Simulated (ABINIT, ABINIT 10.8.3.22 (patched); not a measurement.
## AlAs (F-43m): one start, several treatments of the self-energy

How much does the gap of AlAs (F-43m) depend on the approximation to the self-energy?

Program: ABINIT 10.8.3.22 (patched build). Level of theory: LDA and many-body steps on it, plane waves. Results are calculated unless marked as measured.

**Experimental background.**

- Gap 3.018 eV: lowest direct gap at Gamma; earlier measurement quoted from literature, technique not stated; 300 K; bulk crystal (pure AlAs, literature value used as model input) (quoted in “Simultaneous Measurement of Mid-Infrared Refractive Indices in Thin-Film Heterostructures: Methodology and Results for GaAs/AlGaAs”, 2023, arxiv:2301.08293).

**1. The structure**

Symmetry: F-43m, No. 216, cubic system. The conventional cell has a = 5.661 Å, b = 5.661 Å, c = 5.661 Å, α = 90.00°, β = 90.00°, γ = 90.00°. Nearest to Al lie 4 As at 2.45 Å. Nearest to As lie 4 Al at 2.45 Å. Farther neighbours are not listed.

The cell and positions come from the Crystallography Open Database and are kept as given unless a step says otherwise.

**2. Empty states on the mesh, 4×4×4 mesh, 47 bands**

This step: ABINIT 10.8.3.22 (patched build); DFT, LDA, plane waves, norm-conserving pseudopotentials.

The sums over transitions need many empty states on a uniform mesh; this step solves for them.

Input file run.abi:

```
acell 3*1.0 Angstrom
rprim 
  0.000000000000 2.830400000000 2.830400000000
  2.830400000000 0.000000000000 2.830400000000
  2.830400000000 2.830400000000 -0.000000000000
ntypat 2
znucl 13 33
natom 2
typat 1 2
xred 
  0.000000000000 0.000000000000 0.000000000000
  0.250000000000 0.250000000000 0.250000000000
pp_dirpath "pseudos"
pseudos "Al.upf, As.upf"
ecut 34
ngkpt 4 4 4
nshiftk 1
shiftk 0 0 0
kptopt 1
chksymbreak 0
iscf -2
irdden 1
istwfk *1
nband 47
nbdbuf 4
tolwfr 1e-09
nstep 60
prtvol 0
indata_prefix "in"
outdata_prefix "out"
tmpdata_prefix "tmp"
```

Run with:

```console
$ abinit run.abi > log
```

Numbers of over 12 decimals in the logs are rounded to 6 here.

The log of the run:

```text
.Version 10.8.3.22 of ABINIT. v10.8.2 released Aug 2026.

 Symmetries : space group F-4 3 m (#216); Bravais cF (face-center cubic)
[... echo of the input left out ...]
== DATASET  1 ==================================================================
-   mpi_nproc: 1, omp_nthreads: -1 (-1 if OMP is not activated)

--- !DatasetInfo
iteration_state: {dtset: 1, }
dimensions: {natom: 2, nkpt: 8, mband: 47, nsppol: 1, nspinor: 1, nspden: 1, mpw: 2914, }
cutoff_energies: {ecut:  34.0, pawecutdg:  -1.0, }
[...]
1.07847    1.08481    1.08481    1.08481    1.15177    1.15177    1.15177    1.44122
   1.46708    1.46708    1.46708    1.53602    1.53602    1.61876    1.61876    1.61876
   1.63257    1.63257    1.63986    1.63986    1.63986    1.65473    1.68713
 prteigrs : prtvol=0 or 1, do not print more k-points.

== END DATASET(S) ==============================================================
================================================================================

 -outvars: echo values of variables after computation  --------
            nband          47
             nkpt           8
          spgroup         216
 [... the other variables as echoed above ...]

 Calculation completed.
```

Run time: 39 s. Hardware: 1 MPI rank of Arm Neoverse N1, shared host; peak memory 0.07 GiB.

This step gave:

```yaml
gap: 1.351 eV
k_of_the_valence_top: 0, 0, 0
k_of_the_conduction_bottom: 0.5, 0.5, 0
least_direct_gap: 1.835 eV
k_points_computed: 8
lowest_point_of_the_top_converged_band_above_the_valence_top: 38.87 eV
```

On this mesh the gap is 1.351 eV.

The density comes from a self-consistent run that is not shown.

**3. Screening, 4×4×4 mesh, 43 bands, screening to 122.5 eV**

The RPA dielectric matrix is built and inverted for each q.

This step: RPA screening on LDA, plane waves, norm-conserving pseudopotentials.

run.abi, as its differences from that of step 2:

```diff
@@ -20,10 +20,11 @@
 chksymbreak 0
-iscf -2
-irdden 1
 istwfk *1
-nband 47
-nbdbuf 4
-tolwfr 1e-09
-nstep 60
-prtvol 0
+occopt 1
+irdwfk 1
+optdriver 3
+nband 43
+ecuteps 4.5
+inclvkb 2
+awtr 1
+symchi 1
 indata_prefix "in"
```

Run with:

```console
$ abinit run.abi > log
```

The log of the run:

```text
.Version 10.8.3.22 of ABINIT. v10.8.2 released Aug 2026.

 Symmetries : space group F-4 3 m (#216); Bravais cF (face-center cubic)
[... echo of the input left out ...]
== DATASET  1 ==================================================================
-   mpi_nproc: 1, omp_nthreads: -1 (-1 if OMP is not activated)

--- !DatasetInfo
iteration_state: {dtset: 1, }
dimensions: {natom: 2, nkpt: 8, mband: 43, nsppol: 1, nspinor: 1, nspden: 1, mpw: 2914, }
cutoff_energies: {ecut:  34.0, pawecutdg:  -1.0, }
electrons: {nelect:   1.80000000E+01, charge:   0.00000000E+00, occopt:   1.00000000E+00, tsmear:   1.00000000E-02, }

 SCREENING: Calculation of the susceptibility and dielectric matrices

 Based on a program developped by R.W. Godby, V. Olevano, G. Onida, and L. Reining.
 Incorporated in ABINIT by V. Olevano, G.-M. Rignanese, and M. Torrent.
.Using double precision arithmetic ; gwpc =  8

[... cell and pseudopotentials left out ...]
--------------------------------------------------------------------------------

 ==== K-mesh for the wavefunctions ====
 Number of points in the irreducible wedge :     8
[... list of points left out ...]
 Together with 24 symmetry operations and time-reversal symmetry
 yields    64 points in the full Brillouin Zone.

 ==== Q-mesh for the screening function ====
 Number of points in the irreducible wedge :     8
[... list of points left out ...]
 Together with 24 symmetry operations and time-reversal symmetry
 yields    64 points in the full Brillouin Zone.

 setmesh: FFT mesh size selected  =    27x   27x   27
          total number of points  =        19683

 vcoul_init : cutoff-mode = AUXILIARY_FUNCTION
 q-points for optical limit:   1
     1)      0.000010    0.000020    0.000030

- screening: taking advantage of time-reversal symmetry
- Maximum band index for partially occupied states nbvw = 9
- Remaining bands to be divided among processors   nbcw = 34
- Number of bands treated by each node ~34

 Number of electrons calculated from density =   18.0000; Expected =   18.0000
 average of density, n =  0.058817
 r_s =    1.5952
 omega_plasma =   23.3941 [eV]

 calculating chi0 at frequencies [eV] :
  1    0.000000E+00    0.000000E+00
  2    0.000000E+00    2.339413E+01

--------------------------------------------------------------------------------
  q-point number  1        q = ( 0.000000, 0.000000, 0.000000) [r.l.u.]
--------------------------------------------------------------------------------
[... chi0 elements left out ...]
 For q-point:  0.000010 0.000020 0.000030
  dielectric constant =  15.6332
  dielectric constant without local fields =  17.5370

  Average fulfillment of the sum rule on Im[epsilon] for q-point    1 :     40.33  [%]
[... wings left out ...]
  q-point number  2        q = ( 0.250000, 0.000000, 0.000000) [r.l.u.]
--------------------------------------------------------------------------------
[... chi0 elements left out ...]
  Average fulfillment of the sum rule on Im[epsilon] for q-point    2 :     50.44  [%]

 [... 6 further q-points ...]
```

Run time: 34 s. Hardware: 1 MPI rank; peak memory 0.19 GiB.

This step gave:

```
ε∞ with local fields, on this mesh, along the program's q direction : 15.63
the same without local fields                                       : 17.54
plasma frequency                                                    : 23.39 eV
plane waves in the screening matrix                                 : 137
```

Local fields lower ε∞ by 11 %. On a Γ-centred mesh this coarse the value itself is usually too large, while a short band sum pulls it down.

**4. G0W0, Godby-Needs plasmon pole**

The self-energy is evaluated for the states that the input lists, and the levels follow from it, in one-shot runs by the linearised quasiparticle equation.

This step: G0W0 on LDA, plane waves, norm-conserving pseudopotentials.

run.abi, as its differences from that of step 3:

```diff
@@ -23,8 +23,17 @@
 irdwfk 1
-optdriver 3
+optdriver 4
 nband 43
+gwcalctyp 0
+ecutsigx 34
+symsigma 1
+nkptgw 2
+kptgw 
+  0.0000000000 0.0000000000 0.0000000000
+  0.5000000000 0.5000000000 0.0000000000
+bdgw 
+  7 13
+  8 11
 ecuteps 4.5
-inclvkb 2
-awtr 1
-symchi 1
+irdscr 1
+ppmodel 1
 indata_prefix "in"
```

Run with:

```console
$ abinit run.abi > log
```

The log of the run:

```text
.Version 10.8.3.22 of ABINIT. v10.8.2 released Aug 2026.

 Symmetries : space group F-4 3 m (#216); Bravais cF (face-center cubic)
[... echo of the input left out ...]
== DATASET  1 ==================================================================
-   mpi_nproc: 1, omp_nthreads: -1 (-1 if OMP is not activated)

--- !DatasetInfo
iteration_state: {dtset: 1, }
dimensions: {natom: 2, nkpt: 8, mband: 43, nsppol: 1, nspinor: 1, nspden: 1, mpw: 2914, }
cutoff_energies: {ecut:  34.0, pawecutdg:  -1.0, }
electrons: {nelect:   1.80000000E+01, charge:   0.00000000E+00, occopt:   1.00000000E+00, tsmear:   1.00000000E-02, }

 SIGMA: Calculation of the GW corrections

 Based on a program developped by R.W. Godby, V. Olevano, G. Onida, and L. Reining.
 Incorporated in ABINIT by V. Olevano, G.-M. Rignanese, and M. Torrent.
.Using double precision arithmetic ; gwpc =  8

[... cell and pseudopotentials left out ...]
--------------------------------------------------------------------------------

 ==== K-mesh for the wavefunctions ====
 Number of points in the irreducible wedge :     8
[... list of points left out ...]
 Together with 24 symmetry operations and time-reversal symmetry
 yields    64 points in the full Brillouin Zone.

 ==== Q-mesh for screening function ====
 Number of points in the irreducible wedge :     8
[... list of points left out ...]
 Together with 24 symmetry operations and time-reversal symmetry
 yields    64 points in the full Brillouin Zone.

 vcoul_init : cutoff-mode = AUXILIARY_FUNCTION
 q-points for optical limit:   1
     1)      0.000010    0.000020    0.000030
 setmesh: FFT mesh size selected  =    40x   40x   40
          total number of points  =        64000

 Number of electrons calculated from density =   18.0000; Expected =   18.0000
 average of density, n =  0.058817
 r_s =    1.5952
 omega_plasma =   23.3941 [eV]

 === KS Band Gaps ===
  >>>> For spin  1
   Minimum direct gap =   1.8347 [eV], located at k-point      :   0.0000  0.0000  0.0000
   Fundamental gap    =   1.3509 [eV], Top of valence bands at :   0.0000  0.0000  0.0000
                                       Bottom of conduction at :   0.5000  0.5000  0.0000
 SIGMA fundamental parameters:
 PLASMON POLE MODEL  1
 number of plane-waves for SigmaX                 2891
 number of plane-waves for SigmaC and W            137
 number of plane-waves for wavefunctions          2891
 number of bands                                    43
 number of independent spin polarizations            1
 number of spinorial components                      1
 number of k-points in IBZ                           8
 number of q-points in IBZ                           8
 number of symmetry operations                      24
 number of k-points in BZ                           64
 number of q-points in BZ                           64
 number of frequencies for dSigma/dE                 9
 frequency step for dSigma/dE [eV]                0.25
 number of omega for Sigma on real axis              0
 max omega for Sigma on real axis  [eV]           0.00
 zcut for avoiding poles [eV]                     0.10

 EPSILON^-1 parameters (SCR file):
 dimension of the eps^-1 matrix on file            137
 dimension of the eps^-1 matrix used               137
 number of plane-waves for wavefunctions          2891
 number of bands                                    43
 number of q-points in IBZ                           8
 number of frequencies                               2
 number of real frequencies                          1
 number of imag frequencies                          1

 matrix elements of self-energy operator (all in [eV])

 Perturbative Calculation

--- !SelfEnergy_ee
iteration_state: {dtset: 1, }
kpoint     : [   0.000,    0.000,    0.000, ]
spin       : 1
KS_gap     :    1.835
QP_gap     :    2.886
Delta_QP_KS:    1.051
data: !SigmaeeData |
     Band     E0 <VxcDFT>   SigX SigC(E0)      Z dSigC/dE  Sig(E)    E-E0       E
        7   3.709 -12.770 -15.317   1.892   0.784  -0.276 -13.283  -0.513   3.196
        8   3.709 -12.770 -15.317   1.892   0.784  -0.276 -13.283  -0.513   3.196
        9   3.709 -12.770 -15.317   1.892   0.784  -0.276 -13.283  -0.513   3.196
       10   5.544 -11.842  -7.656  -3.507   0.792  -0.263 -11.304   0.538   6.081
       11   7.973  -9.499  -4.835  -4.045   0.785  -0.274  -9.013   0.486   8.459
       12   7.973  -9.499  -4.835  -4.045   0.785  -0.274  -9.013   0.486   8.459
       13   7.973  -9.499  -4.835  -4.045   0.785  -0.274  -9.013   0.486   8.459

--- !SelfEnergy_ee
iteration_state: {dtset: 1, }
kpoint     : [   0.500,    0.500,    0.000, ]
spin       : 1
KS_gap     :    3.523
QP_gap     :    4.505
Delta_QP_KS:    0.982
data: !SigmaeeData |
     Band     E0 <VxcDFT>   SigX SigC(E0)      Z dSigC/dE  Sig(E)    E-E0       E
        8   1.536 -11.442 -14.619   2.360   0.770  -0.299 -12.071  -0.629   0.907
        9   1.536 -11.442 -14.619   2.360   0.770  -0.299 -12.071  -0.629   0.907
       10   5.060  -8.534  -4.576  -3.517   0.801  -0.249  -8.181   0.353   5.413
       11   5.922  -9.156  -5.076  -3.504   0.798  -0.253  -8.696   0.460   6.382

== END DATASET(S) ==============================================================
================================================================================

 -outvars: echo values of variables after computation  --------
           etotal      0.0000000000E+00
            nband          43
             nkpt           8
          spgroup         216
 [... the other variables as echoed above ...]

 Calculation completed.
```

It took 13 s on 1 MPI rank; peak memory 0.19 GiB.

This step gave:

* G0W0 gap on the points computed: 2.217 eV
* starting gap on the mesh: 1.351 eV
* k of the valence top: 0, 0, 0
* k of the conduction bottom: 0.5, 0.5, 0
* Z at the valence top: 0.784
* Z at the conduction bottom: 0.801
* least direct G0W0 gap on the computed points: 2.885 eV

The gap on the mesh goes from 1.35 eV to 2.22 eV, a correction of +0.87 eV.

**5. G0W0, Hybertsen-Louie plasmon pole**

run.abi, as its differences from that of step 4:

```diff
@@ -37,3 +37,3 @@
 irdscr 1
-ppmodel 1
+ppmodel 2
 indata_prefix "in"
```

Run with:

```console
$ abinit run.abi > log
```

The log of the run:

```text
.Version 10.8.3.22 of ABINIT. v10.8.2 released Aug 2026.

 Symmetries : space group F-4 3 m (#216); Bravais cF (face-center cubic)
[... echo of the input left out ...]
== DATASET  1 ==================================================================
-   mpi_nproc: 1, omp_nthreads: -1 (-1 if OMP is not activated)

--- !DatasetInfo
iteration_state: {dtset: 1, }
dimensions: {natom: 2, nkpt: 8, mband: 43, nsppol: 1, nspinor: 1, nspden: 1, mpw: 2914, }
cutoff_energies: {ecut:  34.0, pawecutdg:  -1.0, }
electrons: {nelect:   1.80000000E+01, charge:   0.00000000E+00, occopt:   1.00000000E+00, tsmear:   1.00000000E-02, }

 SIGMA: Calculation of the GW corrections

 Based on a program developped by R.W. Godby, V. Olevano, G. Onida, and L. Reining.
 Incorporated in ABINIT by V. Olevano, G.-M. Rignanese, and M. Torrent.
.Using double precision arithmetic ; gwpc =  8

[... cell and pseudopotentials left out ...]
--------------------------------------------------------------------------------

 ==== K-mesh for the wavefunctions ====
 Number of points in the irreducible wedge :     8
[... list of points left out ...]
 Together with 24 symmetry operations and time-reversal symmetry
 yields    64 points in the full Brillouin Zone.

 ==== Q-mesh for screening function ====
 Number of points in the irreducible wedge :     8
[... list of points left out ...]
 Together with 24 symmetry operations and time-reversal symmetry
 yields    64 points in the full Brillouin Zone.

 vcoul_init : cutoff-mode = AUXILIARY_FUNCTION
 q-points for optical limit:   1
     1)      0.000010    0.000020    0.000030
 setmesh: FFT mesh size selected  =    40x   40x   40
          total number of points  =        64000

 Number of electrons calculated from density =   18.0000; Expected =   18.0000
[...]
number of omega for Sigma on real axis              0
 max omega for Sigma on real axis  [eV]           0.00
 zcut for avoiding poles [eV]                     0.10

 EPSILON^-1 parameters (SCR file):
 dimension of the eps^-1 matrix on file            137
 dimension of the eps^-1 matrix used               137
 number of plane-waves for wavefunctions          2891
 number of bands                                    43
 number of q-points in IBZ                           8
 number of frequencies                               2
 number of real frequencies                          1
 number of imag frequencies                          1

 matrix elements of self-energy operator (all in [eV])

 Perturbative Calculation

--- !SelfEnergy_ee
iteration_state: {dtset: 1, }
kpoint     : [   0.000,    0.000,    0.000, ]
spin       : 1
KS_gap     :    1.835
QP_gap     :    2.794
Delta_QP_KS:    0.959
data: !SigmaeeData |
     Band     E0 <VxcDFT>   SigX SigC(E0)      Z dSigC/dE  Sig(E)    E-E0       E
        7   3.709 -12.770 -15.317   1.697   0.841  -0.189 -13.484  -0.714   2.994
        8   3.709 -12.770 -15.317   1.697   0.841  -0.189 -13.484  -0.714   2.994
        9   3.709 -12.770 -15.317   1.697   0.841  -0.189 -13.484  -0.714   2.994
[...]
--- !SelfEnergy_ee
iteration_state: {dtset: 1, }
kpoint     : [   0.500,    0.500,    0.000, ]
spin       : 1
KS_gap     :    3.523
QP_gap     :    4.572
Delta_QP_KS:    1.048
data: !SigmaeeData |
     Band     E0 <VxcDFT>   SigX SigC(E0)      Z dSigC/dE  Sig(E)    E-E0       E
[...]
10   5.060  -8.534  -4.576  -3.835   0.849  -0.178  -8.429   0.104   5.164
       11   5.922  -9.156  -5.076  -3.825   0.847  -0.180  -8.939   0.216   6.138

== END DATASET(S) ==============================================================
================================================================================

 -outvars: echo values of variables after computation  --------
           etotal      0.0000000000E+00
            nband          43
             nkpt           8
          spgroup         216
 [... the other variables as echoed above ...]

 Calculation completed.
```

Wall time 14 s (1 MPI rank); peak memory 0.19 GiB.

This step gave:

- G0W0 gap on the points computed: 2.170 eV
- starting gap on the mesh: 1.351 eV
- k of the valence top: 0, 0, 0
- k of the conduction bottom: 0.5, 0.5, 0
- Z at the valence top: 0.841
- Z at the conduction bottom: 0.849
- least direct G0W0 gap on the computed points: 2.795 eV

Against G0W0 in ABINIT (4×4×4 mesh, 43 bands, screening to 122.5 eV, Godby-Needs plasmon pole), the gap moves by −0.047 eV.

**6. G0W0, von der Linden-Horsch plasmon pole**

run.abi, as its differences from that of step 5:

```diff
@@ -37,3 +37,3 @@
 irdscr 1
-ppmodel 2
+ppmodel 3
 indata_prefix "in"
```

Run with:

```console
$ abinit run.abi > log
```

The log of the run:

```text
.Version 10.8.3.22 of ABINIT. v10.8.2 released Aug 2026.

 Symmetries : space group F-4 3 m (#216); Bravais cF (face-center cubic)
[... echo of the input left out ...]
== DATASET  1 ==================================================================
-   mpi_nproc: 1, omp_nthreads: -1 (-1 if OMP is not activated)

--- !DatasetInfo
iteration_state: {dtset: 1, }
dimensions: {natom: 2, nkpt: 8, mband: 43, nsppol: 1, nspinor: 1, nspden: 1, mpw: 2914, }
cutoff_energies: {ecut:  34.0, pawecutdg:  -1.0, }
[...]
Band     E0 <VxcDFT>   SigX SigC(E0)      Z dSigC/dE  Sig(E)    E-E0       E
[...]
10   5.060  -8.534  -4.576  -3.954   0.862  -0.159  -8.530   0.003   5.063
       11   5.922  -9.156  -5.076  -3.925   0.859  -0.164  -9.022   0.134   6.056

== END DATASET(S) ==============================================================
================================================================================

 -outvars: echo values of variables after computation  --------
           etotal      0.0000000000E+00
            nband          43
             nkpt           8
          spgroup         216
 [... the other variables as echoed above ...]

 Calculation completed.
```

The job ended after 7.7 s (1 MPI rank; peak memory 0.19 GiB).

Numbers from this step:

| Property | Result |
| --- | --- |
| G0W0 gap on the points computed | 2.176 eV |
| starting gap on the mesh | 1.351 eV |
| k of the valence top | 0, 0, 0 |
| k of the conduction bottom | 0.5, 0.5, 0 |
| least direct G0W0 gap on the computed points | 2.933 eV |

Against G0W0 in ABINIT (4×4×4 mesh, 43 bands, screening to 122.5 eV, Godby-Needs plasmon pole), the gap moves by −0.041 eV.

[end of part 1 of 3]

[Paths, hosts, dates, memory and timing lines, banners, echoed tables and standing remarks are left out of the program output.]

[Logs are printed without paths, hosts, clocks, repeated set-up lines and the standing remarks that a program may print on its own settings, such as how far it seeks lower states.]

[Runs of the session that timed out or met a known fault of the program may be left out.]

[Hosts, paths, dates, database ids (printed as entryN), source tags and the programs' standing remarks are cut or masked in the printed files.]

[G0W0 gaps are taken among the corrected bands and points alone; a level outside them can change the order at an edge.]

[Where the unnamed code stands beside ABINIT at settings called matched, ABINIT's density can come from a denser mesh and the files from another edition; pairs whose starting gaps differed by over 0.03 eV were left out, so agreement reads better than it is.]
